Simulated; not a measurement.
# CoS2 monolayer: does it carry moments?

Several magnetic starts are tried on CoS2 monolayer.

Method: PBE with U = 3.15 eV on Co d, ortho-atomic projectors; plane waves, U on orthogonalised atomic orbitals unless named otherwise, collinear spin, no spin–orbit coupling.

This is a report of a sequence of runs, with most program output left out.

### Step 1. The starting structure

The cell holds 3 atoms: 1 Co and 2 S. Cell: a = 3.210 Å, b = 3.210 Å, c = 17.539 Å, α = 90.0°, β = 90.0°, γ = 120.0°. It derives from CoS2. one layer cut from the bulk crystal, unrelaxed, 15 A of vacuum. Vacuum lies along c.

The cell comes from a database of computed structures, and need not be the one that the compound takes in experiment.

### Step 2. Probe run

One run in the crystal's own cell, under PBE with U = 3.15 eV on Co d, ortho-atomic projectors, shows which elements keep a moment. Transition or f elements with 0.3 μB or more enter the spin model; moments induced on other atoms do not.

input.yaml

```yaml
crystal:
  lattice:
    - [3.209725853, 0.0, 0.0]
    - [-1.604862926, 2.779704128, 0.0]
    - [0.0, 0.0, 17.538735]
  atoms:
    - { symbol: Co, position: [0.0, 0.0, 0.5], spin: 3.0 }
    - { symbol: S, position: [0.333333333, 0.666666667, 0.572375] }
    - { symbol: S, position: [0.666666667, 0.333333333, 0.427625] }
magnetization:
  spin_polarized: true
kpoints:
  mp_grid: { grid: [9, 9, 1] }
hamiltonian:
  xc: pbe
  hubbard:
    sites: [{ species: Co, l: d, u_eff: 3.15 }]
    projectors: ortho-atomic
scf:
  occupations: { method: fermi_dirac, width: 0.05 }
output:
  eigenvalues: true
```

The run is started by

```console
> dft run input.yaml --threads 4 --pin off --max-ram 8192MiB --backend cpu --events-out ev --progress --plain --runs-dir out
```

Run time: 14 s. Hardware: 4 threads of Arm Neoverse V2, shared host; peak memory 0.57 GiB.

No atom keeps a moment above 0.05 μB.

The run ends non-magnetic; no element reaches 0.3 μB.

### Step 3. Parallel start

The parallel start is run again with a narrower occupation width, which is kinder to small moments.

input.yaml: that of step 2 with these lines changed.

```diff
@@ -19,3 +19,3 @@
 scf:
-  occupations: { method: fermi_dirac, width: 0.05 }
+  occupations: { method: fermi_dirac, width: 0.04 }
 output:
```

Run time: 12 s. Hardware: 4 threads; peak memory 0.57 GiB; 45 s of CPU time.

No atom keeps a moment above 0.05 μB.

The run ends non-magnetic.

### Step 4. Compensated q=(0,1/2,0) +− start

Some crystals lose a parallel moment but keep an opposed one, so this pattern is tried.

input.yaml, the sections that differ from step 3:

```yaml
crystal:
  lattice:
    - [3.209725853, 0.0, 0.0]
    - [-3.209725852, 5.559408256, 0.0]
    - [0.0, 0.0, 17.538735]
  atoms:
    - { symbol: Co, position: [0.0, 0.0, 0.5], spin: 3.0 }
    - { symbol: Co, position: [0.0, 0.5, 0.5], spin: -3.0 }
    - { symbol: S, position: [0.333333333, 0.3333333335, 0.572375] }
    - { symbol: S, position: [0.333333333, 0.8333333335, 0.572375] }
    - { symbol: S, position: [0.666666667, 0.1666666665, 0.427625] }
    - { symbol: S, position: [0.666666667, 0.6666666665, 0.427625] }
kpoints:
  mp_grid: { grid: [10, 5, 1] }
output:
  eigenvalues: true
  write_density: true
  write_potential: true
  elf: true
  volumetric_format: npy
# magnetization, hamiltonian, scf: as in step 3
```

Wall time 88 s (4 threads); peak memory 1.4 GiB.

No atom keeps a moment above 0.05 μB.

The run ends non-magnetic.

### Step 5. Outcome

```json
{"start “parallel +”": "non-magnetic", "start “compensated q=(0,1/2,0) +−”": "non-magnetic"}
```

CoS2 monolayer keeps no moment at this level from any start that finished.

[Logs and program files are shortened in this print: banners, set-up blocks, solver, clock and traceback lines can be left out without a mark of their own.]

[Logs are printed without paths, hosts, clocks, repeated set-up lines and the standing remarks that a program may print on its own settings, such as how far it seeks lower states.]

[Hosts, paths, dates, database ids (printed as entryN), source tags and the programs' standing remarks are cut or masked in the printed files.]

[Where a cell is said to come from a database of computed structures, the database is the Materials Project.]
